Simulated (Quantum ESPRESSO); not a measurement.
Entries from a set of simulations; values are calculated unless marked as measured. Some values are withheld and marked by numbers in brackets.

```
! title: Angle-resolved view of monolayer T-CdCl2, strain +2 %
! method: DFT, PBEsol, plane waves, ultrasoft GBRV pseudopotentials, scalar-relativistic
! program: Quantum ESPRESSO 7.5
! settings of one run: cutoff 544.2 eV, 12×12×1 k-mesh, fd occupations, smearing width 0.02 eV, gbrv-pbesol-1.5, 21 bands, spectral half width 0.1 eV, supercell matrix ([1, 0, 0], [0, 1, 0], [0, 0, 1]), primitive lattice ([3.927, 0.0, 0.0], [-1.9635, 3.40088, 0.0], [0.0, 0.0, 17.909997]) Å, weights of the smooth orbitals' plane-wave coefficients, renormalised
! notes: Spin–orbit coupling is left out, which matters for the heavy atoms here. The affinity uses the Kohn–Sham gap, which is too small, so the true affinity is lower and the true ionisation potential usually higher.
! ionisation potential: [1]
! electron affinity (Kohn–Sham): [2]
CELL_PARAMETERS angstrom
3.92700 0.00000 0.00000
-1.96350 3.40088 0.00000
0.00000 0.00000 17.91000
ATOMIC_POSITIONS crystal
Cl 0.33333 0.66667 0.57657
Cd 0.66667 0.33333 0.50000
Cl 0.00000 0.00000 0.42343
```

Q: Give the missing entries.

[1] ionisation potential (CdCl2): 8.00 eV. The valence top of monolayer T-CdCl2, strain +2 % lies 8.00 eV below the vacuum and the lowest empty level 4.13 eV.
[2] electron affinity (Kohn–Sham) (CdCl2): 4.13 eV. The valence top of monolayer T-CdCl2, strain +2 % lies 8.00 eV below the vacuum and the lowest empty level 4.13 eV.

Measured cost of this study's runs, whether or not they are used above (CdCl2, 3 atoms, cutoff 544.2 eV), on shared hosts:

| program | run | level | k-mesh | hardware | wall time |
| --- | --- | --- | --- | --- | --- |
| Quantum ESPRESSO's pw.x | relaxation of atoms | PBEsol+D3(BJ) | 6×6×1 | 4 MPI ranks of Arm Neoverse V1 | 81 s |
| Quantum ESPRESSO's pw.x | SCF | PBEsol | 12×12×1 | 4 MPI ranks of Arm Neoverse V1 | 28 s |
| Quantum ESPRESSO's pp.x and average.x | post-processing | PBEsol | 12×12×1 | 1 thread of Arm Neoverse V1 | 2.1 s |
| Quantum ESPRESSO's pw.x | bands at fixed density | PBEsol | – | 4 MPI ranks of Arm Neoverse V1 | 38 s |

Each time is that of one step. Some steps read the files of earlier runs, which need not all be listed here.

[Logs are printed without paths, hosts, clocks, repeated set-up lines and the standing remarks that a program may print on its own settings, such as how far it seeks lower states.]

[Hosts, paths, dates, database ids (printed as entryN), source tags and the programs' standing remarks are cut or masked in the printed files.]

[Maps of the electrostatic potential energy from the unnamed code leave out the sawtooth potential of an applied field or a dipole correction, so their vacuum need not be flat; work functions include it.]
